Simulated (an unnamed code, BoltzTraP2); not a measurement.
## CdBr2: deformation potentials from strained cells

Wanted: volume and shear deformation potentials of CdBr2, with elastic constants from the same runs. The cell was relaxed beforehand at this level; its volume lies 3.6 % under that of the starting entry.

Program: the unnamed code. Level of theory: DFT LDA, scalar-relativistic, plane waves, PAW. Results are calculated unless marked as measured.

The database entry behind the starting cell has ideal inner coordinates that were not refined, so it need not match the best structure at ambient conditions.

## 1. The structure

The structure is trigonal, space group R-3m (No. 166). Conventional cell: a = 3.911 Å, b = 3.911 Å, c = 18.379 Å, α = 90.00°, β = 90.00°, γ = 120.00°. Nearest to Cd lie 6 Br at 2.74 Å. Nearest to Br lie 3 Cd at 2.74 Å. Farther neighbours and most contacts between anions are not listed.

## 2. Tight relaxation

The runs that follow take small differences, which need a base closer to rest than an ordinary relaxation gives.

File input.yaml:

```yaml
crystal:
  lattice:
    - [1.9554235833, 1.1289643322, 6.1262869439]
    - [-1.9554235833, 1.1289643322, 6.1262869439]
    - [0.0, -2.2579286644, 6.1262869439]
  atoms:
    - { symbol: Cd, position: [1.0, 0.0, 0.0] }
    - { symbol: Br, position: [0.2493392015, 0.2493392015, 0.2493392015] }
    - { symbol: Br, position: [0.7506607985, 0.7506607985, 0.7506607985] }
kpoints:
  mp_grid: { grid: [9, 9, 9] }
hamiltonian:
  xc: lda
scf:
  occupations: { method: fixed }
output:
  forces: true
  stress: true
  eigenvalues: true
relax:
  adjacent_minimum: "off"
  f_tol: 0.001
  max_steps: 60
  cell: { stress_tol: 0.01 }
```

The run is started by

```bash
dft run input.yaml --threads 2 --pin off --max-ram 5120MiB --backend cpu --events-out ev --progress --plain --runs-dir out
```

Numbers of over 12 decimals in the logs are rounded to 6 here.

Log:

```text
[...]
F+E_penalty+E_count = -13508.06938728 eV   max|allowed force component| = 2.511e-4 eV/Å   (the final SCF, on the basis selected at the relaxed cell)
  cell:  # Å, volume = 81.0788 Å³
    - [1.956312, 1.129478, 6.115619]
    - [-1.956312, 1.129478, 6.115619]
    - [0, -2.258955, 6.115619]
  atoms:
    - { symbol: Cd, position: [1.000000, 1.1102230246251565e-16, 5.551115123125783e-17] }
    - { symbol: Br, position: [0.249249, 0.249249, 0.249249] }
    - { symbol: Br, position: [0.750751, 0.750751, 0.750751] }
[key lines of the parts left out:]
SCF converged after 6 iterations
Free energy (F): -13508.069387 eV
Fermi energy:    4.823879 eV
P = ⅓ Tr σ = -0.0003 GPa (-0.003 kbar)
```

It took 16 s on 2 threads of Intel Xeon Platinum 8488C (Sapphire Rapids), shared host; peak memory 0.48 GiB; 32 s of CPU time.

The steps of the relaxation:

| step | energy less that of the first step (eV) | largest force component (eV/Å) | pressure (GPa) | volume (Å³) |
| --- | --- | --- | --- | --- |
| 1 | 0.0000 | 0.0015 | 0.01 | 81.15 |
| 2 | 0.0000 | 0.0023 | -0.01 | 81.12 |
| 3 | 0.0000 | 0.0021 | 0.00 | 81.12 |
| 4 | 0.0000 | 0.0003 | 0.00 | 81.08 |
| 5* | 0.0000 | 0.0003 | 0.00 | 81.08 |

Relaxation steps marked * repeat the geometry before them on a plane-wave basis chosen anew for their cell, so energy and pressure can jump there.

Forces are held to the 12 operations that the run works with; a distortion that breaks them can't arise in this run.

| conventional cell, symmetrised | before | after | change |
| --- | --- | --- | --- |
| a (Å) | 3.911 | 3.913 | +0.0 % |
| b (Å) | 3.911 | 3.913 | +0.0 % |
| c (Å) | 18.379 | 18.347 | -0.2 % |
| volume (Å³/atom) | 27.05 | 27.03 | -0.1 % |

Final coordinates:

```xyz
3
Lattice="1.9563 1.1295 6.1156 -1.9563 1.1295 6.1156 0.0000 -2.2590 6.1156" Properties=species:S:1:pos:R:3 pbc="T T T"
Cd    1.9563    1.1295    6.1156
Br    0.0000    0.0000    4.5729
Br    0.0000    0.0000   13.7739
```

Numbers from this step:

```
free energy                         : -13508.0694 eV
pressure                            : -2.99e-4 GPa
energy per atom                     : -4502.6898 eV
volume per atom                     : 27.03 Å³
VBM k                               : 0.1111, 0.2222, -0.1111
CBM k                               : 0, 0, 0
gap on the ground-state mesh        : 2.613 eV
direct gap on the ground-state mesh : 2.831 eV
```

## 3. Curvature at the band edges

The curvature is taken from levels at small steps around each extremum, in 13 directions and at two step lengths.

File input.yaml:

```yaml
crystal:
  lattice:
    - [1.9563124622, 1.1294775267, 6.1156194854]
    - [-1.9563124622, 1.1294775267, 6.1156194854]
    - [0.0, -2.2589550534, 6.1156194854]
  atoms:
    - { symbol: Cd, position: [1.0, 0.0, 0.0] }
    - { symbol: Br, position: [0.2492492204, 0.2492492204, 0.2492492204] }
    - { symbol: Br, position: [0.7507507796, 0.7507507796, 0.7507507796] }
kpoints:
  mp_grid: { grid: [9, 9, 9] }
hamiltonian:
  xc: lda
scf:
  occupations: { method: gaussian, width: 0.01 }
  n_extra_bands: 9
output:
  eigenvalues: true
  eigenstates:
    kpoints:
      - [0.0, 0.0, 0.0]
      - [0.002490854, -0.002490854, 0.0]
      - [0.001438095, 0.001438095, -0.002876191]
      - [0.007786649, 0.007786649, 0.007786649]
      - [0.002778187, -0.000744413, -0.002033774]
      - [0.000744413, -0.002778187, 0.002033774]
      - [0.007267292, 0.003744692, 0.005505992]
      - [-0.003744692, -0.007267292, -0.005505992]
      [... 204 more points cut here ...]
checkpoint:
  read: start.run
  write: ck
  compress: false
  write_wavefunctions: false
  write_every: 100000
```

Log:

```text
[...]
Crystal: 3 atoms, lattice volume = 81.079 Å³
Basis set: ecut = 420 eV, 1623 PW (Γ), FFT grids on a1−a3, a2−a3, a3
Bands: 26, of which v1, the nominal top of the filled ones, is band 17 counted from 1 (16 counted from 0)
Symmetry: 12 space group operations
[...]
k-points: 85 of 729
[...]
--- Band table (eV; the first three rows and the last of 85) ---
  k-point 0: bands = [... 13 lower, 4.2673, 4.5910, 4.6057, 4.6057, 7.4372, 9.8180, 12.6140, 12.6140, ... 5 higher]
  k-point 1: bands = [... 13 lower, 4.1466, 4.1493, 4.5676, 4.6452, 8.0277, 10.3239, 11.9985, 12.8496, ... 5 higher]
  k-point 2: bands = [... 13 lower, 3.3389, 3.8466, 4.4848, 4.5227, 8.9013, 10.8626, 12.0028, 13.3544, ... 5 higher]
  k-point 84: bands = [... 13 lower, 3.8456, 3.9614, 4.4465, 4.7583, 9.1003, 10.4455, 12.5823, 13.0827, ... 5 higher]
[key lines of the parts left out:]
SCF converged after 2 iterations
Free energy (F): -13508.069387 eV
Fermi energy:    6.130589 eV
```

Run time: 7.3 s. Hardware: 2 threads; peak memory 0.52 GiB.

Numbers from this step:

```
gap                             : 2.604 eV
least direct gap at the extrema : 2.832 eV
```

Principal masses from central differences at 0.008 and 0.03 1/Å; none where several bands meet, where no mass tensor could be fitted or where the gap at the point is too small for a parabola. Band extrema:

| band | point | k1 | k2 | k3 | valleys in the zone | degeneracy | E - E_VBM (eV) | direct gap there (eV) | m1 (m_e) | m2 (m_e) | m3 (m_e) | DOS mass of one valley (m_e) | conductivity mass (m_e) | non-parabolicity (1/eV) |
| --- | --- | --- | --- | --- | --- | --- | --- | --- | --- | --- | --- | --- | --- | --- |
| conduction | Γ | 0 | 0 | 0 | 1 | 1 | 2.604 | 2.832 | 0.227 | 0.228 | 0.229 | 0.228 | 0.228 | - |
| conduction | F | 0 | 0.5 | 0.5 | 3 | 1 | 3.163 | 3.203 | 0.39 | 0.438 | 0.736 | 0.501 | 0.483 | - |
| valence | Γ-S_0 0.51 | 2.00e-4 | 0.1752 | -0.175 | 6 | 1 | 0 | 4.427 | 0.437 | 1.99 | 9.98 | 2.05 | 1.04 | - |
| valence | (-0.01,0.44,0.44) | -0.0133 | 0.4442 | 0.4442 | 6 | 1 | -0.0393 | 3.266 | 0.36 | 2.27 | 57 | 3.6 | 0.928 | - |

The refined gap is 2.604 eV, 9 meV under the value on the ground-state mesh, which misses an extremum.

## 4. Strained cell: uniform, +0.5 %

Uniform scaling of the cell gives the volume potentials and the stiffness against it.

The cell differs from the one that the last finished run ended in (a 6.519 → 6.552 Å, b 6.519 → 6.552 Å, c 6.519 → 6.552 Å).

File input.yaml:

```yaml
crystal:
  lattice:
    - [1.9660940245, 1.1351249143, 6.1461975828]
    - [-1.9660940245, 1.1351249143, 6.1461975828]
    - [0.0, -2.2702498286, 6.1461975828]
  atoms:
    - { symbol: Cd, position: [1.0, 0.0, 0.0] }
    - { symbol: Br, position: [0.2492492204, 0.2492492204, 0.2492492204] }
    - { symbol: Br, position: [0.7507507796, 0.7507507796, 0.7507507796] }
kpoints:
  mp_grid: { grid: [6, 6, 6] }
hamiltonian:
  xc: lda
scf:
  occupations: { method: gaussian, width: 0.01 }
  n_extra_bands: 6
output:
  forces: true
  stress: true
  eigenvalues: true
  eigenstates:
    kpoints:
      - [0.0, 0.0, 0.0]
      - [7.99e-07, 0.5, 0.5]
      - [0.5, 7.99e-07, 0.5]
      - [0.5, 0.5, 7.99e-07]
      - [-0.0001698, -0.175188453, 0.175013849]
      - [-0.0001698, 0.175013849, -0.175188453]
      - [-0.175188453, -0.0001698, 0.175013849]
      - [0.175013849, -0.0001698, -0.175188453]
      - [-0.175188453, 0.175013849, -0.0001698]
      - [0.175013849, -0.175188453, -0.0001698]
  write_potential: true
  volumetric_format: npy
relax:
  adjacent_minimum: "off"
  f_tol: 0.002
  max_steps: 30
```

Log:

```text
[...]
k-point 31: bands = [... 13 lower, 3.9077, 3.9077, 4.5608, 4.5608, 8.6878, 9.6927, 12.6747, 12.6747, ... 2 higher]
--- Relaxed structure (4 steps of the walk, 3 accepted, 0 SCFs on fresh bases) ---
  F+E_penalty+E_count = -13508.06736664 eV   max|allowed force component| = 1.625e-5 eV/Å
  atoms:
    - { symbol: Cd, position: [1.0, 5.551115123125783e-17, 0.0] }
    - { symbol: Br, position: [0.250085, 0.250085, 0.250085] }
    - { symbol: Br, position: [0.749915, 0.749915, 0.749915] }
[key lines of the parts left out:]
SCF converged after 3 iterations
Free energy (F): -13508.067367 eV
Fermi energy:    5.927383 eV
P = ⅓ Tr σ = -0.3471 GPa (-3.471 kbar)
```

Wall time 5.1 s (2 threads); peak memory 0.43 GiB; 9.7 s of CPU time.

Relaxation path:

| step | energy less that of the first step (eV) | largest force component (eV/Å) |
| --- | --- | --- |
| 1 | 0.0000 | 0.0978 |
| 2 | 0.0007 | 0.1187 |
| 3 | -0.0015 | 0.0022 |
| 4 | -0.0015 | 0.0000 |

Relaxation step 2 was tried and not accepted.

Forces are held to the 12 operations that the run works with; a distortion that breaks them can't arise in this run.

The atoms that moved most (Å):

| atom | dx | dy | dz | length |
| --- | --- | --- | --- | --- |
| Br3 | 0.000 | 0.000 | -0.015 | 0.015 |
| Br2 | 0.000 | 0.000 | 0.015 | 0.015 |

The relaxed structure:

```xyz
3
Lattice="1.9661 1.1351 6.1462 -1.9661 1.1351 6.1462 0.0000 -2.2702 6.1462" Properties=species:S:1:pos:R:3 pbc="T T T"
Cd    1.9661    1.1351    6.1462
Br    0.0000    0.0000    4.6112
Br    0.0000    0.0000   13.8274
```

From the run's Fermi level; bands 1 to 17 are filled. Levels at the listed points:

| k1 | k2 | k3 | band 15 (eV) | band 16 (eV) | band 17 (eV) | band 18 (eV) | band 19 (eV) | band 20 (eV) |
| --- | --- | --- | --- | --- | --- | --- | --- | --- |
| 0 | 0 | 0 | -1.522 | -1.516 | -1.516 | 1.3 | 3.684 | 6.459 |
| 0 | 0.5 | 0.5 | -2.732 | -1.416 | -1.333 | 1.902 | 4.064 | 6.117 |
| 0.5 | 0 | 0.5 | -2.732 | -1.416 | -1.333 | 1.902 | 4.064 | 6.117 |
| 0.5 | 0.5 | 0 | -2.732 | -1.416 | -1.333 | 1.902 | 4.064 | 6.117 |
| -2.00e-4 | -0.1752 | 0.175 | -2.456 | -2.221 | -1.298 | 3.106 | 5.169 | 5.915 |
| -2.00e-4 | 0.175 | -0.1752 | -2.456 | -2.221 | -1.298 | 3.106 | 5.169 | 5.915 |
| -0.1752 | -2.00e-4 | 0.175 | -2.456 | -2.221 | -1.298 | 3.106 | 5.169 | 5.915 |
| 0.175 | -2.00e-4 | -0.1752 | -2.456 | -2.221 | -1.298 | 3.106 | 5.169 | 5.915 |
| -0.1752 | 0.175 | -2.00e-4 | -2.456 | -2.221 | -1.298 | 3.106 | 5.169 | 5.915 |
| 0.175 | -0.1752 | -2.00e-4 | -2.456 | -2.221 | -1.298 | 3.106 | 5.169 | 5.915 |

The pressure is -0.35 GPa.

## 5. Strained cell: uniform, -0.5 %

The opposite sign, so that central differences cancel the even orders.

The cell differs from the one that the last finished run ended in (a 6.552 → 6.487 Å, b 6.552 → 6.487 Å, c 6.552 → 6.487 Å).

Edit input.yaml of step 4 so:

```diff
@@ -2,5 +2,5 @@
   lattice:
-    - [1.9660940245, 1.1351249143, 6.1461975828]
-    - [-1.9660940245, 1.1351249143, 6.1461975828]
-    - [0.0, -2.2702498286, 6.1461975828]
+    - [1.9465308999, 1.1238301391, 6.0850413879]
+    - [-1.9465308999, 1.1238301391, 6.0850413879]
+    - [0.0, -2.2476602781, 6.0850413879]
   atoms:
```

Log:

```text
[...]
Crystal: 3 atoms, lattice volume = 79.869 Å³
Basis set: ecut = 420 eV, 1575 PW (Γ), FFT grids on a1−a2, a2, −a2+a3
Bands: 23, of which v1, the nominal top of the filled ones, is band 17 counted from 1 (16 counted from 0)
Symmetry: 12 space group operations
[...]
k-points: 32 of 216
[...]
k-point 31: bands = [... 13 lower, 4.2879, 4.2879, 4.9839, 4.9839, 9.2255, 10.1328, 13.1735, 13.1735, ... 2 higher]
--- Relaxed structure (4 steps of the walk, 3 accepted, 0 SCFs on fresh bases) ---
  F+E_penalty+E_count = -13508.06716138 eV   max|allowed force component| = 2.079e-5 eV/Å
  atoms:
    - { symbol: Cd, position: [1.0, 0.0, 0.0] }
    - { symbol: Br, position: [0.248431, 0.248431, 0.248431] }
    - { symbol: Br, position: [0.751569, 0.751569, 0.751569] }
[key lines of the parts left out:]
SCF converged after 4 iterations
Free energy (F): -13508.067161 eV
Fermi energy:    6.347570 eV
P = ⅓ Tr σ = 0.4001 GPa (4.001 kbar)
```

It took 6.6 s on 2 threads; peak memory 0.43 GiB.

The steps of the relaxation:

| step | energy less that of the first step (eV) | largest force component (eV/Å) |
| --- | --- | --- |
| 1 | 0.0000 | 0.1025 |
| 2 | 0.0013 | 0.1379 |
| 3 | -0.0015 | 0.0024 |
| 4 | -0.0015 | 0.0000 |

Relaxation step 2 was tried and not accepted.

The run keeps the 12 symmetry operations that it works with, so distortions that break them were not tested.

The atoms that moved most (Å):

| atom | dx | dy | dz | length |
| --- | --- | --- | --- | --- |
| Br2 | 0.000 | 0.000 | -0.015 | 0.015 |
| Br3 | 0.000 | 0.000 | 0.015 | 0.015 |

Final coordinates:

```xyz
3
Lattice="1.9465 1.1238 6.0850 -1.9465 1.1238 6.0850 0.0000 -2.2477 6.0850" Properties=species:S:1:pos:R:3 pbc="T T T"
Cd    1.9465    1.1238    6.0850
Br    0.0000    0.0000    4.5351
Br    0.0000    0.0000   13.7200
```

From the run's Fermi level; bands 1 to 17 are filled. Levels at the listed points:

| k1 | k2 | k3 | band 15 (eV) | band 16 (eV) | band 17 (eV) | band 18 (eV) | band 19 (eV) | band 20 (eV) |
| --- | --- | --- | --- | --- | --- | --- | --- | --- |
| 0 | 0 | 0 | -1.565 | -1.543 | -1.543 | 1.305 | 3.681 | 6.497 |
| 0 | 0.5 | 0.5 | -2.82 | -1.432 | -1.349 | 1.82 | 3.978 | 6.028 |
| 0.5 | 0 | 0.5 | -2.82 | -1.432 | -1.349 | 1.82 | 3.978 | 6.028 |
| 0.5 | 0.5 | 0 | -2.82 | -1.432 | -1.349 | 1.82 | 3.978 | 6.028 |
| -2.00e-4 | -0.1752 | 0.175 | -2.52 | -2.312 | -1.304 | 3.145 | 5.156 | 5.964 |
| -2.00e-4 | 0.175 | -0.1752 | -2.52 | -2.312 | -1.304 | 3.145 | 5.156 | 5.964 |
| -0.1752 | -2.00e-4 | 0.175 | -2.52 | -2.312 | -1.304 | 3.145 | 5.156 | 5.964 |
| 0.175 | -2.00e-4 | -0.1752 | -2.52 | -2.312 | -1.304 | 3.145 | 5.156 | 5.964 |
| -0.1752 | 0.175 | -2.00e-4 | -2.52 | -2.312 | -1.304 | 3.145 | 5.156 | 5.964 |
| 0.175 | -0.1752 | -2.00e-4 | -2.52 | -2.312 | -1.304 | 3.145 | 5.156 | 5.964 |

The pressure is 0.40 GPa.

From the first step to the last the energy fell by 0.002 eV, and the largest move was 0.015 Å (Br2 and 1 other atom alike).

## 6. Strained cell: along x, +0.5 %

A stretch along x gives the potentials and stresses for that axis.

Edit input.yaml of step 5 so:

```diff
@@ -2,5 +2,5 @@
   lattice:
-    - [1.9465308999, 1.1238301391, 6.0850413879]
-    - [-1.9465308999, 1.1238301391, 6.0850413879]
-    - [0.0, -2.2476602781, 6.0850413879]
+    - [1.9660940245, 1.1294775267, 6.1156194854]
+    - [-1.9660940245, 1.1294775267, 6.1156194854]
+    - [0.0, -2.2589550534, 6.1156194854]
   atoms:
```

Log:

```text
[...]
Crystal: 3 atoms, lattice volume = 81.484 Å³
Basis set: ecut = 420 eV, 1631 PW (Γ), FFT grids on a1−a2, a2, −a2+a3
Bands: 23, of which v1, the nominal top of the filled ones, is band 17 counted from 1 (16 counted from 0)
Symmetry: 4 space group operations
[...]
k-points: 68 of 216
[...]
k-point 67: bands = [... 13 lower, 4.0194, 4.0361, 4.6890, 4.7038, 8.8625, 9.8342, 12.8024, 12.8569, ... 2 higher]
--- Relaxed structure (4 steps of the walk, 3 accepted, 0 SCFs on fresh bases) ---
  F+E_penalty+E_count = -13508.06836812 eV   max|allowed force component| = 1.733e-3 eV/Å
  atoms:
    - { symbol: Cd, position: [1.0, 1.1102230246251565e-16, -5.551115123125783e-17] }
    - { symbol: Br, position: [0.249626, 0.249626, 0.249232] }
    - { symbol: Br, position: [0.750374, 0.750374, 0.750768] }
[key lines of the parts left out:]
SCF converged after 3 iterations
Free energy (F): -13508.068368 eV
Fermi energy:    6.065936 eV
P = ⅓ Tr σ = -0.1373 GPa (-1.373 kbar)
```

Wall time 10 s (2 threads); peak memory 0.46 GiB.

No atom moved by 0.005 Å in the relaxation.

From the run's Fermi level; bands 1 to 17 are filled. Levels at the listed points:

| k1 | k2 | k3 | band 15 (eV) | band 16 (eV) | band 17 (eV) | band 18 (eV) | band 19 (eV) | band 20 (eV) |
| --- | --- | --- | --- | --- | --- | --- | --- | --- |
| 0 | 0 | 0 | -1.539 | -1.527 | -1.523 | 1.296 | 3.675 | 6.432 |
| 0 | 0.5 | 0.5 | -2.757 | -1.415 | -1.333 | 1.878 | 4.046 | 6.092 |
| 0.5 | 0 | 0.5 | -2.757 | -1.415 | -1.333 | 1.878 | 4.046 | 6.092 |
| 0.5 | 0.5 | 0 | -2.743 | -1.434 | -1.338 | 1.864 | 4.021 | 6.083 |
| -2.00e-4 | -0.1752 | 0.175 | -2.475 | -2.255 | -1.299 | 3.109 | 5.159 | 5.91 |
| -2.00e-4 | 0.175 | -0.1752 | -2.475 | -2.255 | -1.299 | 3.109 | 5.159 | 5.91 |
| -0.1752 | -2.00e-4 | 0.175 | -2.475 | -2.255 | -1.299 | 3.109 | 5.159 | 5.91 |
| 0.175 | -2.00e-4 | -0.1752 | -2.475 | -2.255 | -1.299 | 3.109 | 5.159 | 5.91 |
| -0.1752 | 0.175 | -2.00e-4 | -2.486 | -2.251 | -1.295 | 3.123 | 5.175 | 5.938 |
| 0.175 | -0.1752 | -2.00e-4 | -2.486 | -2.251 | -1.295 | 3.123 | 5.175 | 5.938 |

## 7. Strained cell: along x, -0.5 %

The same strain reversed: the difference of the two runs gives the linear term.

Edit input.yaml of step 6 so:

```diff
@@ -2,4 +2,4 @@
   lattice:
-    - [1.9660940245, 1.1294775267, 6.1156194854]
-    - [-1.9660940245, 1.1294775267, 6.1156194854]
+    - [1.9465308999, 1.1294775267, 6.1156194854]
+    - [-1.9465308999, 1.1294775267, 6.1156194854]
     - [0.0, -2.2589550534, 6.1156194854]
```

Log:

```text
[...]
Crystal: 3 atoms, lattice volume = 80.673 Å³
Basis set: ecut = 420 eV, 1599 PW (Γ), FFT grids on a1−a2, a2, −a2+a3
Bands: 23, of which v1, the nominal top of the filled ones, is band 17 counted from 1 (16 counted from 0)
Symmetry: 4 space group operations
[...]
k-points: 68 of 216
[...]
k-point 67: bands = [... 13 lower, 4.1552, 4.1756, 4.8377, 4.8517, 9.0455, 9.9866, 12.9891, 13.0413, ... 2 higher]
--- Relaxed structure (4 steps of the walk, 3 accepted, 0 SCFs on fresh bases) ---
  F+E_penalty+E_count = -13508.06830109 eV   max|allowed force component| = 4.386e-4 eV/Å
  atoms:
    - { symbol: Cd, position: [1.0, 1.1102230246251565e-16, 0.0] }
    - { symbol: Br, position: [0.248742, 0.248742, 0.249542] }
    - { symbol: Br, position: [0.751258, 0.751258, 0.750458] }
[key lines of the parts left out:]
SCF converged after 3 iterations
Free energy (F): -13508.068301 eV
Fermi energy:    6.206598 eV
P = ⅓ Tr σ = 0.1558 GPa (1.558 kbar)
```

Run time: 10 s. Hardware: 2 threads; peak memory 0.47 GiB; 20 s of CPU time.

No atom moved by 0.005 Å in the relaxation.

From the run's Fermi level; bands 1 to 17 are filled. Levels at the listed points:

| k1 | k2 | k3 | band 15 (eV) | band 16 (eV) | band 17 (eV) | band 18 (eV) | band 19 (eV) | band 20 (eV) |
| --- | --- | --- | --- | --- | --- | --- | --- | --- |
| 0 | 0 | 0 | -1.561 | -1.537 | -1.521 | 1.307 | 3.689 | 6.471 |
| 0 | 0.5 | 0.5 | -2.796 | -1.435 | -1.35 | 1.843 | 3.994 | 6.052 |
| 0.5 | 0 | 0.5 | -2.796 | -1.435 | -1.35 | 1.843 | 3.994 | 6.052 |
| 0.5 | 0.5 | 0 | -2.811 | -1.415 | -1.346 | 1.857 | 4.022 | 6.061 |
| -2.00e-4 | -0.1752 | 0.175 | -2.503 | -2.278 | -1.306 | 3.141 | 5.166 | 5.969 |
| -2.00e-4 | 0.175 | -0.1752 | -2.503 | -2.278 | -1.306 | 3.141 | 5.166 | 5.969 |
| -0.1752 | -2.00e-4 | 0.175 | -2.503 | -2.278 | -1.306 | 3.141 | 5.166 | 5.969 |
| 0.175 | -2.00e-4 | -0.1752 | -2.503 | -2.278 | -1.306 | 3.141 | 5.166 | 5.969 |
| -0.1752 | 0.175 | -2.00e-4 | -2.493 | -2.282 | -1.31 | 3.125 | 5.148 | 5.941 |
| 0.175 | -0.1752 | -2.00e-4 | -2.493 | -2.282 | -1.31 | 3.125 | 5.148 | 5.941 |

(Part 1 of 2 ends here.)

[Launcher and loader lines and one remark on files are left out of these logs.]

[Logs are printed without paths, hosts, clocks, repeated set-up lines and the standing remarks that a program may print on its own settings, such as how far it seeks lower states.]

[Hosts, paths, dates, database ids (printed as entryN), source tags and the programs' standing remarks are cut or masked in the printed files.]
